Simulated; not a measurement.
# NiI2: parallel and opposed starts, part 2 of 2

Wanted: the moments of NiI2 and the energy of each order that was tried.

Plane-wave spin-polarised DFT; first run at PBE with U = 6 eV on Ni d; each input names its own settings.

So far, largest site moment (μB): step 2 (order 1, typed as ferro +) 1.54.

The database entry behind the starting cell differs from later determinations by our own check (an axis about 0.9 % short against later determinations), so it need not match the best structure at ambient conditions.

## (3) Order 2, typed as antiferro q=(0,0,1/2) +−

Level of this step: PBE with U = 6 eV on Ni d; plane-wave spin-polarised DFT, collinear, default PAW files, self-consistent single point.

Wavevectors q are in fractions of the reciprocal vectors of the first cell as typed.

Now an order with opposed moments, at the same cutoff and smearing.

To compare like with like, the orbital state of the lowest run so far is carried over.

This order needs a doubled cell of 6 atoms.

The input, input.yaml:

```yaml
crystal:
  lattice:
    - [1.946, 1.1235236238, 6.5446666667]
    - [-1.946, 1.1235236238, 6.5446666667]
    - [0.0, -4.4940944954, 13.0893333334]
  atoms:
    - { symbol: Ni, position: [0.0, 0.0, 0.0], spin: 2.0 }
    - { symbol: Ni, position: [0.0, 0.0, 0.5], spin: -2.0 }
    - { symbol: I, position: [0.25, 0.25, 0.125] }
    - { symbol: I, position: [0.25, 0.25, 0.625] }
    - { symbol: I, position: [0.75, 0.75, 0.375] }
    - { symbol: I, position: [0.75, 0.75, 0.875] }
magnetization:
  spin_polarized: true
kpoints:
  mp_grid: { grid: [8, 8, 4] }
hamiltonian:
  xc: pbe
  hubbard:
    occupation_matrices:
      a0_more:
        matrix:
          - [0.9973, 0.0, 0.0, 0.0, 0.0]
          - [0.0, 0.9979, 0.0, 0.0, -0.0003]
          - [0.0, 0.0, 0.9979, -0.0003, 0.0]
          - [0.0, 0.0, -0.0003, 0.9973, 0.0]
          - [0.0, -0.0003, 0.0, 0.0, 0.9973]
      a0_less:
        matrix:
          - [0.9948, 0.0, 0.0, 0.0, 0.0]
          - [0.0, 0.484, 0.0, 0.0, 0.3462]
          - [0.0, 0.0, 0.484, 0.3462, 0.0]
          - [0.0, 0.0, 0.3462, 0.7601, 0.0]
          - [0.0, 0.3462, 0.0, 0.0, 0.7601]
    sites:
      - { site: 0, l: d, u_eff: 6.0, starting_ns: [{ spin: up, occupation_matrix: a0_more }, { spin: down, occupation_matrix: a0_less }] }
      - { site: 1, l: d, u_eff: 6.0, starting_ns: [{ spin: up, occupation_matrix: a0_less }, { spin: down, occupation_matrix: a0_more }] }
scf:
  occupations: { method: fermi_dirac, width: 0.1 }
  lower_state_search: "off"
checkpoint:
  write: ground.run
  compress: false
  write_wavefunctions: false
  write_every: 100000
```

Started as:

```bash
> dft run input.yaml --threads 2 --pin off --max-ram 5120MiB --backend cpu --events-out ev --progress --plain --runs-dir out
```

Numbers of over 12 decimals in the logs are rounded to 6 here.

Output:

```text
[...]
Crystal: 6 atoms, lattice volume = 171.709 Å³
Basis set: ecut = 420 eV, 3379 PW (Γ)
Bands: 65, of which v1, the nominal top of the filled ones, is band 52 counted from 1 (51 counted from 0)
Symmetry: 4 space group operations
[...]
k-points: 78 of 256
[...]
Starting moments: Σ|m| = 4 μB on 2 of 6 sites
Starting magnetic order: antiferromagnet; a translation exchanges its spin sublattices: spin-degenerate at every k-point
[...]
SCF iter   1: F=—  HF=-41738.711369 eV  |F-HF|=—  |Δ(HF+E_count)|=         —  Δρ=1.40e-1 (↑1.40e-1 ↓1.40e-1)  dr2=9.23e1  dr2_m=1.22e1  M=0.000 μB ∫|m|=0.757 μB  β_m=0.30  ethr=3.10e-3  ⟨swp⟩=6.7  Hψ=20053  notcnv=0  defer=147
[...]
SCF iter  17: F=-41728.622715 eV  HF=-41728.622715 eV  |F-HF|=2.82e-9  |Δ(HF+E_count)|=   4.50e-9  Δρ=1.29e-6 (↑1.29e-6 ↓1.29e-6)  dr2=3.51e-9  dr2_m=1.11e-9  M=0.000 μB ∫|m|=3.684 μB  ethr=9.62e-11  ⟨swp⟩=2.0  Hψ=12439  notcnv=0
SCF 1 converged in 17 iterations: F = -41728.622715 eV  dr2 = 3.51e-9
[...]
SCF converged after 17 iterations
Magnetization: 0.0000 μB (52.0000 up, 52.0000 down)
Absolute magnetization: 3.6791 μB (∫|ρ↑−ρ↓|, with the PAW one-centre terms)
[...]
Per-site moments (μB) at R_I (Å): [(1.532358, 1.146591), (-1.532358, 1.146591), (0.048091, 1.146591), (-0.048091, 1.146591), (-0.048091, 1.146591), (0.048091, 1.146591)]
Free energy (F): -41728.622715 eV
[...]
Internal energy: -41728.621541 eV  (E = F + TS)
E sigma→0 (E₀):  -41728.622128 eV
Entropy (-TS):   -0.001174 eV (-0.196 meV/atom)
Fermi energy:    8.726619 eV
[...]
--- Specified on-site occupations, and those of the state reported ---
  electrons in the specified blocks: 16.9414 specified, 16.9455 found
  site 1 (l=d) ↑: largest change of an orbital's occupation 0.0083; electrons 3.4830 specified, 3.4859 found; spectral distance 0.0086
  site 0 (l=d) ↓: largest change of an orbital's occupation 0.0083; electrons 3.4830 specified, 3.4859 found; spectral distance 0.0086
[...]
Occupation matrices written to <dir>
```

Wall time 36 s (2 threads of Arm Neoverse V2, shared host); peak memory 1.5 GiB.

Site moment by atom:

| atom | site moment (μB) |
| --- | --- |
| Ni1 | 1.53 |
| Ni2 | -1.53 |
| I3 | 0.05 |
| I4 | -0.05 |
| I5 | -0.05 |
| I6 | 0.05 |

The run ends antiferromagnetic, with moments up to 1.53 μB, 0.199 meV an atom below the first run in free energy.

## (4) Start 3: ferro +

A self-consistent run from these starting moments shows which magnetic state they lead to.

The same order again, its shells started from the orbital state of the lowest run.

The input, input.yaml:

```yaml
crystal:
  lattice:
    - [1.946, 1.1235236238, 6.5446666667]
    - [-1.946, 1.1235236238, 6.5446666667]
    - [0.0, -2.2470472477, 6.5446666667]
  atoms:
    - { symbol: Ni, position: [0.0, 0.0, 0.0], spin: 2.0 }
    - { symbol: I, position: [0.25, 0.25, 0.25] }
    - { symbol: I, position: [0.75, 0.75, 0.75] }
magnetization:
  spin_polarized: true
kpoints:
  mp_grid: { grid: [8, 8, 8] }
hamiltonian:
  xc: pbe
  hubbard:
    occupation_matrices:
      a0_more:
        matrix:
          - [0.9971, 0.0, 0.0, -0.0001, 0.0]
          - [0.0, 0.9978, 0.0, 0.0, -0.0002]
          - [0.0, 0.0, 0.9978, -0.0002, 0.0]
          - [-0.0001, 0.0, -0.0002, 0.9971, 0.0]
          - [0.0, -0.0002, 0.0, 0.0, 0.997]
      a0_less:
        matrix:
          - [0.995, 0.0, 0.0014, -0.0008, 0.0]
          - [0.0, 0.4917, 0.0, 0.0, 0.344]
          - [0.0014, 0.0, 0.4823, 0.349, 0.0]
          - [-0.0008, 0.0, 0.349, 0.7571, 0.0]
          - [0.0, 0.344, 0.0, 0.0, 0.7598]
    sites:
      - { site: 0, l: d, u_eff: 6.0, starting_ns: [{ spin: up, occupation_matrix: a0_more }, { spin: down, occupation_matrix: a0_less }] }
scf:
  occupations: { method: fermi_dirac, width: 0.1 }
  lower_state_search: "off"
checkpoint:
  write: ground.run
  compress: false
  write_wavefunctions: false
  write_every: 100000
```

Output:

```text
[...]
Free energy (F): -20864.310762 eV
[...]
Internal energy: -20864.309846 eV  (E = F + TS)
E sigma→0 (E₀):  -20864.310304 eV
Entropy (-TS):   -0.000915 eV (-0.305 meV/atom)
Fermi energy:    8.728068 eV
[...]
--- Specified on-site occupations, and those of the state reported ---
  electrons in the specified blocks: 8.4727 specified, 8.4706 found
[...]
Occupation matrices written to <dir>
[key lines of the parts left out:]
SCF converged after 16 iterations
Magnetization: 1.9989 μB (26.9994 up, 25.0006 down)
```

Elapsed: 28 s, on 2 threads; peak memory 0.88 GiB.

Site moment by atom:

| atom | site moment (μB) |
| --- | --- |
| Ni1 | 1.54 |
| I2 | 0.15 |
| I3 | 0.15 |

The run ends ferromagnetic, with moments up to 1.54 μB.

It ends on the same state as the earlier run of this order.

## (5) The states side by side

Lowest of the starts tried; no proof of the ground state. Ranking, by row:

| typed order | final state | order kept | energy over the lowest (meV an atom) | energy (meV a magnetic atom) | largest moment (μB) | net moment (μB a cell) | atoms |
| --- | --- | --- | --- | --- | --- | --- | --- |
| antiferro q=(0,0,1/2) +- | antiferromagnetic | yes | 0 | 0 | 1.532 | 0 | 6 |
| ferro + | ferromagnetic | yes | 0.199 | 0.596 | 1.535 | 1.999 | 3 |

## (6) Summary of results

| Item | Value |
| --- | --- |
| lowest state found | antiferromagnetic (typed antiferro q=(0,0,1/2) +−) |
| largest site moment in that state | 1.53 μB |
| net moment a cell in that state | 0 μB |
| next state | ferromagnetic, 0.596 meV a magnetic atom higher |

**Reading.** Of the runs that finished, the antiferromagnetic state from the start «antiferro q=(0,0,1/2) +−» lies lowest, with moments up to 1.53 μB, 0.60 meV a magnetic atom below the next, a ferromagnetic state. The two lowest states lie so close that the mesh, the functional or spin–orbit coupling could swap them. The moments on Ni change by no more than 1 % between the orders, so they keep their size. These are free energies at a smearing of 0.1 eV; extrapolated to zero width the step to the next state is 0.760 meV a magnetic atom.

What this leaves open: Only 2 distinct collinear end states were compared; further patterns, canted and longer-period orders are not in the ranking. The cell is a database entry; whether it is the phase that this substance takes at low temperature was not checked, so the results belong to this structure alone. The program's own search for lower states was off in the run that this rests on.

[Logs and program files are shortened in this print: banners, set-up blocks, solver, clock and traceback lines can be left out without a mark of their own.]

[Logs are printed without paths, hosts, clocks, repeated set-up lines and the standing remarks that a program may print on its own settings, such as how far it seeks lower states.]

[Hosts, paths, dates, database ids (printed as entryN), source tags and the programs' standing remarks are cut or masked in the printed files.]

[Where a cell is said to come from a database of computed structures, the database is the Materials Project.]
